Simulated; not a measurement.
**Cost against accuracy in the optics of NaScSe2**

Aim: to see which settings the spectrum of NaScSe2 depends on, and what each costs.

Method: DFT, PBEsol, plane-wave PAW, default files, scalar-relativistic, independent-particle optical response without local fields.

### 1. The starting structure

It takes space group R-3m (No. 166, trigonal). The conventional cell has a = 3.919 Å, b = 3.919 Å, c = 20.708 Å, α = 90.00°, β = 90.00°, γ = 120.00°. Nearest to Se lie 3 Sc at 2.72 Å and 3 Na at 2.98 Å. Sc has 6 Se at 2.72 Å nearest. Nearest to Na lie 6 Se at 2.98 Å. Farther neighbours and most contacts between anions are not listed.

As a file:

```cif
data_structure
_symmetry_space_group_name_H-M 'P 1'
_symmetry_Int_Tables_number 1
_cell_length_a 7.2641
_cell_length_b 7.2641
_cell_length_c 7.2641
_cell_angle_alpha 31.300
_cell_angle_beta 31.300
_cell_angle_gamma 31.300
_cell_volume 91.82
loop_
_atom_site_label
_atom_site_type_symbol
_atom_site_fract_x
_atom_site_fract_y
_atom_site_fract_z
_atom_site_occupancy
Se1 Se 0.76042 0.76042 0.76042 1
Se2 Se 0.23958 0.23958 0.23958 1
Sc3 Sc 0.50000 0.50000 0.50000 1
Na4 Na 0.00000 0.00000 0.00000 1
```

### 2. Spectrum

The spectrum is a sum over vertical transitions between filled and empty bands at the fixed density, so many empty bands are needed.

Input file input.yaml:

```yaml
crystal:
  lattice:
    - [1.9595499654, 1.1313467, 6.90267]
    - [-1.9595499654, 1.1313467, 6.90267]
    - [0.0, -2.2626934, 6.90267]
  atoms:
    - { symbol: Se, position: [0.76042, 0.76042, 0.76042] }
    - { symbol: Se, position: [0.23958, 0.23958, 0.23958] }
    - { symbol: Sc, position: [0.5, 0.5, 0.5] }
    - { symbol: Na, position: [0.0, 0.0, 0.0] }
kpoints:
  mp_grid: { grid: [7, 7, 7] }
scf:
  occupations: { method: fixed }
hamiltonian:
  xc: pbesol
  pseudopotentials: { kind: paw }
output:
  optics:
    e_range: [0, 14]
    de: 0.05
    sigma: 0.1
    nscf_kmesh: { grid: [8, 8, 8] }
    bands: { spectra_wanted_up_to: 14 }
```

Command:

```bash
$ dft run input.yaml --threads 4 --pin off --max-ram 8192MiB --backend cpu --events-out ev --progress --plain --runs-dir out
```

Numbers of over 12 decimals in the logs are rounded to 6 here.

What it wrote:

```text
[...]
Crystal: 4 atoms, lattice volume = 91.816 Å³
Basis set: ecut = 420 eV, 1799 PW (Γ), FFT grids on a1−a3, a2−a3, a3
Bands: 32, of which v1, the nominal top of the filled ones, is band 26 counted from 1 (25 counted from 0)
[...]
Space group: R-3m (ITA 166), of the structure as read, at distance tolerance 4.5e-5 Å
k-points: 44 of 343
[...]
preconditioner: auto → Resta (q_TF=auto, 2.482 Å⁻¹)  ε∞=4.9  [insulator: Δε(μ)=1.219 eV  Ē_g=7.882 eV  n_scr=28 (ndim 8)  ℏωp=15.5 eV  f_vac=0.050  ε∞_Penn≈4.9]
[...]
SCF 1 converged in 10 iterations: F = -14442.021975 eV  dr2 = 8.83e-12
[...]
SCF converged after 10 iterations
Free energy (F): -14442.021975 eV
[...]
Fermi energy:    7.142861 eV
[...]
(head of the table of spectra)
# eps_inf(xx yy zz) = 8.837158 8.837158 7.050204
# eps_inf_bands = all
# eps_inf_summed_bands(xx yy zz) = 8.791334 8.791334 7.005163
# eps_inf_completed(xx yy zz) = 8.837158 8.837158 7.050204
# k_sum = mesh_cells
# eps2_relative_error = 0.0008
# eps_inf_relative_error = 0.0038
# f_sum_n_eff(xx yy zz) = 21.520766 21.520766 21.573535 of n_electrons = 52.000000
# f_sum_n_eff_momentum_only(xx yy zz) = 18.927150 18.927150 18.958918
# n_bands = 57
# n_bands_set_by = photon_energy
# valid_up_to_ev = 20.785426
# evaluated_top_ev = 75.650000
# all_electron_strengths = true
# band_completion = completed
# lanczos_steps = 7
# wanted_up_to_ev = 14.000000
# change_inside_cells = 0.0002 (estimated)
```

Run time: 1.9 min. Hardware: 4 threads of Intel Xeon at 2.50GHz (Skylake/Cascade Lake), shared host; peak memory 1.5 GiB; 7.3 min of CPU time.

This step gave:

- electronic dielectric constant ε∞, mean over x, y and z (by symmetry where fewer were run): 8.242
- absorption onset, first axis (α over 10⁴ cm⁻¹, or the direct gap if that lies higher): 1.896 eV
- main peak of Im epsilon, first axis: 2.572 eV
- photocurrent from vertical transitions in a film 500 nm thick on a perfect mirror (two passes), AM1.5G, no front reflection, all carriers collected: 17.04 mA/cm²
- least direct gap on the mesh: 1.896 eV
- bands summed: 57
- spectra valid up to: 20.79 eV
- program's estimate of the k-sum error in Im epsilon: 0.08 %
- electrons in the f-sum: 21.52

The Im ε has structure finer than the step of the table below, so its rows give means over 0.5 eV, whole bins alone (the curve runs from 0 to 14 eV). Peaks (eV: height): E ∥ x or y 2.55: 17.3, 4.25: 10.9, 7.20: 6.18; E ∥ z 2.65: 6.82, 4.30: 12.0, 5.70: 8.72, 7.20: 10.1.

The Im ε by photon energy; means over each step:

| photon energy (eV) | E ∥ x or y | E ∥ z |
| --- | --- | --- |
| 1.5 | 0.00169 | 2.9e-5 |
| 2.0 | 3.78 | 0.0892 |
| 2.5 | 13.8 | 4.24 |
| 3.0 | 6.32 | 5.25 |
| 3.5 | 5.27 | 4.68 |
| 4.0 | 9.98 | 8.36 |
| 4.5 | 9.57 | 9.42 |
| 5.0 | 7.91 | 7.04 |
| 5.5 | 6.50 | 7.22 |
| 6.0 | 4.31 | 6.08 |
| 6.5 | 3.25 | 6.16 |
| 7.0 | 4.97 | 8.18 |
| 7.5 | 4.84 | 6.02 |
| 8.0 | 4.16 | 2.98 |
| 8.5 | 4.80 | 2.91 |
| 9.0 | 3.75 | 2.96 |
| 9.5 | 3.02 | 2.57 |
| 10.0 | 2.88 | 3.17 |
| 10.5 | 2.53 | 2.59 |
| 11.0 | 2.18 | 2.57 |
| 11.5 | 1.72 | 2.25 |
| 12.0 | 1.37 | 1.59 |
| 12.5 | 0.994 | 0.891 |
| 13.0 | 0.844 | 0.842 |
| 13.5 | 0.783 | 0.857 |

### 3. Scissors of 0.4 eV

The gap is opened by hand; the transitions move up and the static response falls.

input.yaml, as its differences from that of step 2:

```diff
@@ -22,2 +22,3 @@
     sigma: 0.1
+    scissors: 0.4
     nscf_kmesh: { grid: [8, 8, 8] }
```

What it wrote:

```text
[...]
Crystal: 4 atoms, lattice volume = 91.816 Å³
Basis set: ecut = 420 eV, 1799 PW (Γ), FFT grids on a1−a3, a2−a3, a3
Bands: 32, of which v1, the nominal top of the filled ones, is band 26 counted from 1 (25 counted from 0)
[...]
k-points: 44 of 343
[...]
SCF 1 converged in 10 iterations: F = -14442.021975 eV  dr2 = 8.83e-12
[...]
SCF converged after 10 iterations
Free energy (F): -14442.021975 eV
[...]
Fermi energy:    7.142861 eV
[...]
(head of the table of spectra)
# eps_inf(xx yy zz) = 8.095180 8.095180 6.582739
# eps_inf_bands = all
# eps_inf_summed_bands(xx yy zz) = 8.048272 8.048272 6.536568
# eps_inf_completed(xx yy zz) = 8.095180 8.095180 6.582739
# k_sum = mesh_cells
# eps2_relative_error = 0.0008
# eps_inf_relative_error = 0.0038
# f_sum_n_eff(xx yy zz) = 21.402723 21.402723 21.456195 of n_electrons = 52.000000
# f_sum_n_eff_momentum_only(xx yy zz) = 18.862790 18.862790 18.896926
# n_bands = 56
# n_bands_set_by = photon_energy
# valid_up_to_ev = 20.877684
# evaluated_top_ev = 75.500000
# all_electron_strengths = true
# band_completion = completed
# lanczos_steps = 7
# wanted_up_to_ev = 14.000000
# change_inside_cells = 0.0002 (estimated)
```

Run time: 2 min. Hardware: 4 threads; peak memory 1.5 GiB.

This step gave:

- electronic dielectric constant ε∞, mean over x, y and z (by symmetry where fewer were run): 7.591
- absorption onset, first axis (α over 10⁴ cm⁻¹, or the direct gap if that lies higher): 2.296 eV
- main peak of Im epsilon, first axis: 2.972 eV
- photocurrent from vertical transitions in a film 500 nm thick on a perfect mirror (two passes), AM1.5G, no front reflection, all carriers collected: 9.000 mA/cm²
- least direct gap on the mesh: 2.296 eV
- bands summed: 56
- spectra valid up to: 20.88 eV
- electrons in the f-sum: 21.40

The Im ε, E ∥ x or y has structure finer than the step of the table below, so its rows give means over 0.5 eV, whole bins alone (the curve runs from 0 to 14 eV). Peaks (eV: height): base run 2.55: 17.3, 4.25: 10.9, 7.20: 6.18; scissors of 0.4 eV 2.95: 17.3, 4.65: 10.9, 7.60: 6.18.

The runs together, line E ∥ x or y. Table of Im ε, E ∥ x or y by photon energy; means over each step:

| photon energy (eV) | base run | scissors of 0.4 eV |
| --- | --- | --- |
| 1.5 | 0.00169 | 0 |
| 2.0 | 3.78 | 0.0426 |
| 2.5 | 13.8 | 5.59 |
| 3.0 | 6.32 | 13.9 |
| 3.5 | 5.27 | 5.19 |
| 4.0 | 9.98 | 6.25 |
| 4.5 | 9.57 | 10.3 |
| 5.0 | 7.91 | 8.91 |
| 5.5 | 6.50 | 7.90 |
| 6.0 | 4.31 | 6.02 |
| 6.5 | 3.25 | 3.91 |
| 7.0 | 4.97 | 3.48 |
| 7.5 | 4.84 | 5.31 |
| 8.0 | 4.16 | 4.60 |
| 8.5 | 4.80 | 4.16 |
| 9.0 | 3.75 | 4.73 |
| 9.5 | 3.02 | 3.55 |
| 10.0 | 2.88 | 3.00 |
| 10.5 | 2.53 | 2.78 |
| 11.0 | 2.18 | 2.48 |
| 11.5 | 1.72 | 2.10 |
| 12.0 | 1.37 | 1.62 |
| 12.5 | 0.994 | 1.31 |
| 13.0 | 0.844 | 0.927 |
| 13.5 | 0.783 | 0.839 |

ε∞ goes from 8.24 to 7.59, the least direct gap goes from 1.90 to 2.30 eV, the onset goes from 1.90 to 2.30 eV and the main peak goes from 2.57 to 2.97 eV, at about the same cost.

### 4. Scissors of 0.8 eV

input.yaml, as its differences from that of step 3:

```diff
@@ -22,3 +22,3 @@
     sigma: 0.1
-    scissors: 0.4
+    scissors: 0.8
     nscf_kmesh: { grid: [8, 8, 8] }
```

What it wrote:

```text
[...]
Crystal: 4 atoms, lattice volume = 91.816 Å³
Basis set: ecut = 420 eV, 1799 PW (Γ), FFT grids on a1−a3, a2−a3, a3
Bands: 32, of which v1, the nominal top of the filled ones, is band 26 counted from 1 (25 counted from 0)
[...]
k-points: 44 of 343
[...]
SCF 1 converged in 10 iterations: F = -14442.021975 eV  dr2 = 8.83e-12
[...]
SCF converged after 10 iterations
Free energy (F): -14442.021975 eV
[...]
Fermi energy:    7.142861 eV
[...]
(head of the table of spectra)
# eps_inf(xx yy zz) = 7.500400 7.500400 6.191688
# eps_inf_bands = all
# eps_inf_summed_bands(xx yy zz) = 7.452401 7.452401 6.144290
# eps_inf_completed(xx yy zz) = 7.500400 7.500400 6.191688
# k_sum = mesh_cells
# eps2_relative_error = 0.0008
# eps_inf_relative_error = 0.0038
# f_sum_n_eff(xx yy zz) = 21.289452 21.289452 21.329744 of n_electrons = 52.000000
# f_sum_n_eff_momentum_only(xx yy zz) = 18.798950 18.798950 18.826268
# n_bands = 55
# n_bands_set_by = photon_energy
# valid_up_to_ev = 20.758905
# evaluated_top_ev = 74.950000
# all_electron_strengths = true
# band_completion = completed
# lanczos_steps = 7
# wanted_up_to_ev = 14.000000
# change_inside_cells = 0.0002 (estimated)
```

Elapsed: 1.9 min, on 4 threads; peak memory 1.5 GiB.

Read-outs, printed or worked out from the files:

- electronic dielectric constant ε∞, mean over x, y and z (by symmetry where fewer were run): 7.064
- absorption onset, first axis (α over 10⁴ cm⁻¹, or the direct gap if that lies higher): 2.696 eV
- main peak of Im epsilon, first axis: 3.372 eV
- photocurrent from vertical transitions in a film 500 nm thick on a perfect mirror (two passes), AM1.5G, no front reflection, all carriers collected: 4.029 mA/cm²
- least direct gap on the mesh: 2.696 eV
- bands summed: 55
- spectra valid up to: 20.76 eV
- electrons in the f-sum: 21.29

The Im ε, E ∥ x or y has structure finer than the step of the table below, so its rows give means over 0.5 eV, whole bins alone (the curve runs from 0 to 14 eV). Peaks (eV: height): base run 2.55: 17.3, 4.25: 10.9, 7.20: 6.18; scissors of 0.8 eV 3.35: 17.3, 5.05: 10.9, 8.00: 6.18.

The runs together, line E ∥ x or y. Im ε, E ∥ x or y against photon energy; means over each step:

| photon energy (eV) | base run | scissors of 0.8 eV |
| --- | --- | --- |
| 1.5 | 0.00169 | 0 |
| 2.0 | 3.78 | 0 |
| 2.5 | 13.8 | 0.326 |
| 3.0 | 6.32 | 7.79 |
| 3.5 | 5.27 | 12.8 |
| 4.0 | 9.98 | 4.63 |
| 4.5 | 9.57 | 7.36 |
| 5.0 | 7.91 | 10.4 |
| 5.5 | 6.50 | 8.33 |
| 6.0 | 4.31 | 7.80 |
| 6.5 | 3.25 | 5.55 |
| 7.0 | 4.97 | 3.56 |
| 7.5 | 4.84 | 3.76 |
| 8.0 | 4.16 | 5.45 |
| 8.5 | 4.80 | 4.44 |
| 9.0 | 3.75 | 4.30 |
| 9.5 | 3.02 | 4.52 |
| 10.0 | 2.88 | 3.37 |
| 10.5 | 2.53 | 3.00 |
| 11.0 | 2.18 | 2.70 |
| 11.5 | 1.72 | 2.42 |
| 12.0 | 1.37 | 2.02 |
| 12.5 | 0.994 | 1.53 |
| 13.0 | 0.844 | 1.24 |
| 13.5 | 0.783 | 0.879 |

ε∞ goes from 8.24 to 7.06, the least direct gap goes from 1.90 to 2.70 eV, the onset goes from 1.90 to 2.70 eV and the main peak goes from 2.57 to 3.37 eV, at about the same cost.

### 5. Scissors of 1.2 eV

input.yaml, as its differences from that of step 4:

```diff
@@ -22,3 +22,3 @@
     sigma: 0.1
-    scissors: 0.8
+    scissors: 1.2
     nscf_kmesh: { grid: [8, 8, 8] }
```

What it wrote:

```text
[...]
Crystal: 4 atoms, lattice volume = 91.816 Å³
Basis set: ecut = 420 eV, 1799 PW (Γ), FFT grids on a1−a3, a2−a3, a3
Bands: 32, of which v1, the nominal top of the filled ones, is band 26 counted from 1 (25 counted from 0)
[...]
k-points: 44 of 343
[...]
SCF 1 converged in 10 iterations: F = -14442.021975 eV  dr2 = 8.83e-12
[...]
SCF converged after 10 iterations
Free energy (F): -14442.021975 eV
[...]
Fermi energy:    7.142861 eV
[...]
(head of the table of spectra)
# eps_inf(xx yy zz) = 7.010015 7.010015 5.858624
# eps_inf_bands = all
# eps_inf_summed_bands(xx yy zz) = 6.960828 6.960828 5.809366
# eps_inf_completed(xx yy zz) = 7.010015 7.010015 5.858624
# k_sum = mesh_cells
# eps2_relative_error = 0.0008
# eps_inf_relative_error = 0.0038
# f_sum_n_eff(xx yy zz) = 21.173225 21.173225 21.189444 of n_electrons = 52.000000
# f_sum_n_eff_momentum_only(xx yy zz) = 18.732270 18.732270 18.741783
# n_bands = 54
# n_bands_set_by = photon_energy
# valid_up_to_ev = 19.722624
# evaluated_top_ev = 74.950000
# all_electron_strengths = true
# band_completion = completed
# lanczos_steps = 7
# wanted_up_to_ev = 14.000000
# change_inside_cells = 0.0002 (estimated)
```

Elapsed: 1.9 min, on 4 threads; peak memory 1.5 GiB; 7.2 min of CPU time.

Read-outs, printed or worked out from the files:

| Item | Value |
| --- | --- |
| electronic dielectric constant ε∞, mean over x, y and z (by symmetry where fewer were run) | 6.626 |
| absorption onset, first axis (α over 10⁴ cm⁻¹, or the direct gap if that lies higher) | 3.096 eV |
| main peak of Im epsilon, first axis | 3.772 eV |
| photocurrent from vertical transitions in a film 500 nm thick on a perfect mirror (two passes), AM1.5G, no front reflection, all carriers collected | 1.393 mA/cm² |
| least direct gap on the mesh | 3.096 eV |
| bands summed | 54 |
| spectra valid up to | 19.72 eV |
| electrons in the f-sum | 21.17 |

The runs together, line E ∥ x or y. Im ε, E ∥ x or y against photon energy; read off at these points:

| photon energy (eV) | base run | scissors of 1.2 eV |
| --- | --- | --- |
| 1.500 | 0 | 0 |
| 1.750 | 0.0266 | 0 |
| 2.000 | 3.91 | 0 |
| 2.250 | 8.18 | 0 |
| 2.500 | 16.3 | 0 |
| 2.550 | 17.3 | 0 |
| 2.750 | 11.8 | 0 |
| 3.000 | 5.59 | 0.141 |
| 3.250 | 4.18 | 5.11 |
| 3.500 | 4.55 | 9.17 |
| 3.750 | 8.50 | 17.3 |
| 4.000 | 9.96 | 9.66 |
| 4.250 | 10.9 | 5.13 |
| 4.500 | 10.1 | 4.15 |
| 4.750 | 7.43 | 4.97 |
| 5.000 | 7.93 | 9.15 |
| 5.250 | 7.6 | 10.0 |
| 5.450 | 6.82 | 10.9 |
| 5.500 | 6.58 | 10.7 |
| 5.750 | 5.13 | 9.64 |
| 6.000 | 4.64 | 7.32 |
| 6.250 | 2.97 | 8.33 |
| 6.500 | 3.19 | 7.20 |
| 6.750 | 3.88 | 6.37 |
| 7.000 | 4.75 | 4.85 |
| 7.200 | 6.18 | 4.64 |
| 7.250 | 6.01 | 4.50 |
| 7.500 | 4.45 | 2.82 |
| 7.750 | 4.67 | 3.37 |
| 8.000 | 3.95 | 4.00 |
| 8.250 | 4.36 | 5.17 |
| 8.500 | 5.05 | 5.71 |
| 8.750 | 4.43 | 4.33 |
| 9.000 | 3.68 | 4.55 |
| 9.250 | 3.34 | 3.90 |
| 9.500 | 2.79 | 4.56 |
| 9.750 | 3.19 | 5.01 |
| 10.000 | 2.85 | 4.19 |
| 10.250 | 2.67 | 3.63 |
| 10.500 | 2.51 | 3.23 |
| 10.750 | 2.43 | 2.83 |
| 11.000 | 2.17 | 3.12 |
| 11.250 | 2.00 | 2.79 |
| 11.500 | 1.69 | 2.62 |
| 11.750 | 1.47 | 2.51 |
| 12.000 | 1.38 | 2.36 |
| 12.250 | 1.22 | 2.12 |
| 12.500 | 0.973 | 1.97 |
| 12.750 | 0.840 | 1.62 |
| 13.000 | 0.850 | 1.46 |
| 13.250 | 0.821 | 1.34 |
| 13.500 | 0.804 | 1.17 |
| 13.750 | 0.704 | 0.930 |
| 14.000 | 0.595 | 0.834 |

ε∞ goes from 8.24 to 6.63, the least direct gap goes from 1.90 to 3.10 eV, the onset goes from 1.90 to 3.10 eV and the main peak goes from 2.57 to 3.77 eV, at about the same cost.

### 6. Scissors of 1.6 eV

input.yaml, as its differences from that of step 5:

```diff
@@ -22,3 +22,3 @@
     sigma: 0.1
-    scissors: 1.2
+    scissors: 1.6
     nscf_kmesh: { grid: [8, 8, 8] }
```

What it wrote:

```text
[...]
Crystal: 4 atoms, lattice volume = 91.816 Å³
Basis set: ecut = 420 eV, 1799 PW (Γ), FFT grids on a1−a3, a2−a3, a3
Bands: 32, of which v1, the nominal top of the filled ones, is band 26 counted from 1 (25 counted from 0)
[...]
k-points: 44 of 343
[...]
SCF 1 converged in 10 iterations: F = -14442.021975 eV  dr2 = 8.83e-12
[...]
SCF converged after 10 iterations
Free energy (F): -14442.021975 eV
[...]
Fermi energy:    7.142861 eV
[...]
(head of the table of spectra)
# eps_inf(xx yy zz) = 6.596812 6.596812 5.570203
# eps_inf_bands = all
# eps_inf_summed_bands(xx yy zz) = 6.546386 6.546386 5.519280
# eps_inf_completed(xx yy zz) = 6.596812 6.596812 5.570203
# k_sum = mesh_cells
# eps2_relative_error = 0.0008
# eps_inf_relative_error = 0.0040
# f_sum_n_eff(xx yy zz) = 21.052975 21.052975 21.049612 of n_electrons = 52.000000
# f_sum_n_eff_momentum_only(xx yy zz) = 18.661053 18.661053 18.659114
# n_bands = 53
# n_bands_set_by = photon_energy
# valid_up_to_ev = 20.011970
# evaluated_top_ev = 74.550000
# all_electron_strengths = true
# band_completion = completed
# lanczos_steps = 6
# wanted_up_to_ev = 14.000000
# change_inside_cells = 0.0001 (estimated)
```

The job ended after 1.9 min (4 threads; peak memory 1.5 GiB; 7 min of CPU time).

Read-outs, printed or worked out from the files:

| Property | Result |
| --- | --- |
| electronic dielectric constant ε∞, mean over x, y and z (by symmetry where fewer were run) | 6.255 |
| absorption onset, first axis (α over 10⁴ cm⁻¹, or the direct gap if that lies higher) | 3.496 eV |
| main peak of Im epsilon, first axis | 4.172 eV |
| photocurrent from vertical transitions in a film 500 nm thick on a perfect mirror (two passes), AM1.5G, no front reflection, all carriers collected | 0.4436 mA/cm² |
| least direct gap on the mesh | 3.496 eV |
| bands summed | 53 |
| spectra valid up to | 20.01 eV |
| electrons in the f-sum | 21.05 |

The Im ε, E ∥ x or y has structure finer than the step of the table below, so its rows give means over 0.5 eV, whole bins alone (the curve runs from 0 to 14 eV). Peaks (eV: height): base run 2.55: 17.3, 4.25: 10.9, 7.20: 6.18; scissors of 1.6 eV 4.15: 17.3, 5.85: 10.9, 8.80: 6.18.

The runs together, line E ∥ x or y. The Im ε, E ∥ x or y by photon energy; means over each step:

| photon energy (eV) | base run | scissors of 1.6 eV |
| --- | --- | --- |
| 1.5 | 0.00169 | 0 |
| 2.0 | 3.78 | 0 |
| 2.5 | 13.8 | 0 |
| 3.0 | 6.32 | 0 |
| 3.5 | 5.27 | 2.29 |
| 4.0 | 9.98 | 12.5 |
| 4.5 | 9.57 | 8.27 |
| 5.0 | 7.91 | 4.61 |
| 5.5 | 6.50 | 9.34 |
| 6.0 | 4.31 | 10.2 |
| 6.5 | 3.25 | 7.84 |
| 7.0 | 4.97 | 7.04 |
| 7.5 | 4.84 | 4.75 |
| 8.0 | 4.16 | 3.16 |
| 8.5 | 4.80 | 4.50 |
| 9.0 | 3.75 | 5.13 |
| 9.5 | 3.02 | 4.25 |
| 10.0 | 2.88 | 4.71 |
| 10.5 | 2.53 | 3.98 |
| 11.0 | 2.18 | 3.07 |
| 11.5 | 1.72 | 2.97 |
| 12.0 | 1.37 | 2.58 |
| 12.5 | 0.994 | 2.27 |
| 13.0 | 0.844 | 1.82 |
| 13.5 | 0.783 | 1.42 |

ε∞ goes from 8.24 to 6.25, the least direct gap goes from 1.90 to 3.50 eV, the onset goes from 1.90 to 3.50 eV and the main peak goes from 2.57 to 4.17 eV, at about the same cost.

[end of part 1 of 2]

[Logs are printed without paths, hosts, clocks, repeated set-up lines and the standing remarks that a program may print on its own settings, such as how far it seeks lower states.]

[Hosts, paths, dates, database ids (printed as entryN), source tags and the programs' standing remarks are cut or masked in the printed files.]
